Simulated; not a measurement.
# RaF2: pressure against volume, fitted and tested on a withheld row

The database entry behind the starting cell is an old determination (1936), so it need not match the best structure at ambient conditions.

System: RaF2, 1 Ra and 2 F in the cell, space group Fm-3m. From the study “RaF2: band edges against volume”.

Method: DFT PBEsol, scalar-relativistic, plane waves, PAW. Settings shared by all rows: cutoff 540 eV, 6×6×6 k-mesh, Gaussian occupations, smearing width 0.02 eV, PAW set dft+soft 2. A parabola through the 4 points from -2.2 to 2.0 GPa with the conduction minimum at Γ gives a gap of 6.00 eV and a slope of 58 meV/GPa at zero pressure. Semilocal functionals usually give gaps that are too small, and light masses that are too light along with them. Spin–orbit coupling is left out, which can shift and split bands of the heavier elements.

Each row is one run; the cell is scaled evenly and the fractional positions agree within 0.0002.

Computed values, one withheld (times on 4 threads of Arm Neoverse V2, shared host):

```
volume (Å³/atom)  pressure (GPa)    time
          20.443           2.049  0.79 s
          20.981               ?  0.79 s
          21.519          -0.962     1 s
          22.057          -2.162  0.85 s
          22.595          -3.196   0.9 s
```

Q: What pressure should the row at volume = 20.981 Å³/atom hold? Fit a suitable law to the other rows.

**Law.** The bulk modulus is B = −dP/d ln V, and it changes with volume, so the pressure is fitted as a parabola in u = ln(V/21.519). In symbols, P = c0 + c1 u + c2 u², with pressure in GPa.

**Fit.** Least squares on 4 rows gives c0 = -0.95881, c1 = -52.0616 and c2 = 127.986.

```
volume (Å³/atom)          u  computed      fit  computed − fit
          20.443  -0.051296     2.049   2.0485          0.0005
          21.519          0    -0.962  -0.9588         -0.0032
          22.057   0.024694    -2.162  -2.1664          0.0044
          22.595   0.048792    -3.196  -3.1943         -0.0017
```

At V = 21.519, where u = 0, the slope gives B = −dP/d ln V = 52.1 GPa. The fit crosses zero pressure at u = -0.0177, V = 21.14 Å³/atom.

**Prediction.** At volume = 20.981 Å³/atom, u = -0.025319, so the law predicts 0.4414 GPa. The computed value is 0.432 GPa, 0.0094 below the prediction. The row lies between fitted rows, so this is an interpolation.

[Launcher and loader lines and one remark on files are left out of these logs.]

[Logs are printed without paths, hosts, clocks, repeated set-up lines and the standing remarks that a program may print on its own settings, such as how far it seeks lower states.]

[Hosts, paths, dates, database ids (printed as entryN), source tags and the programs' standing remarks are cut or masked in the printed files.]
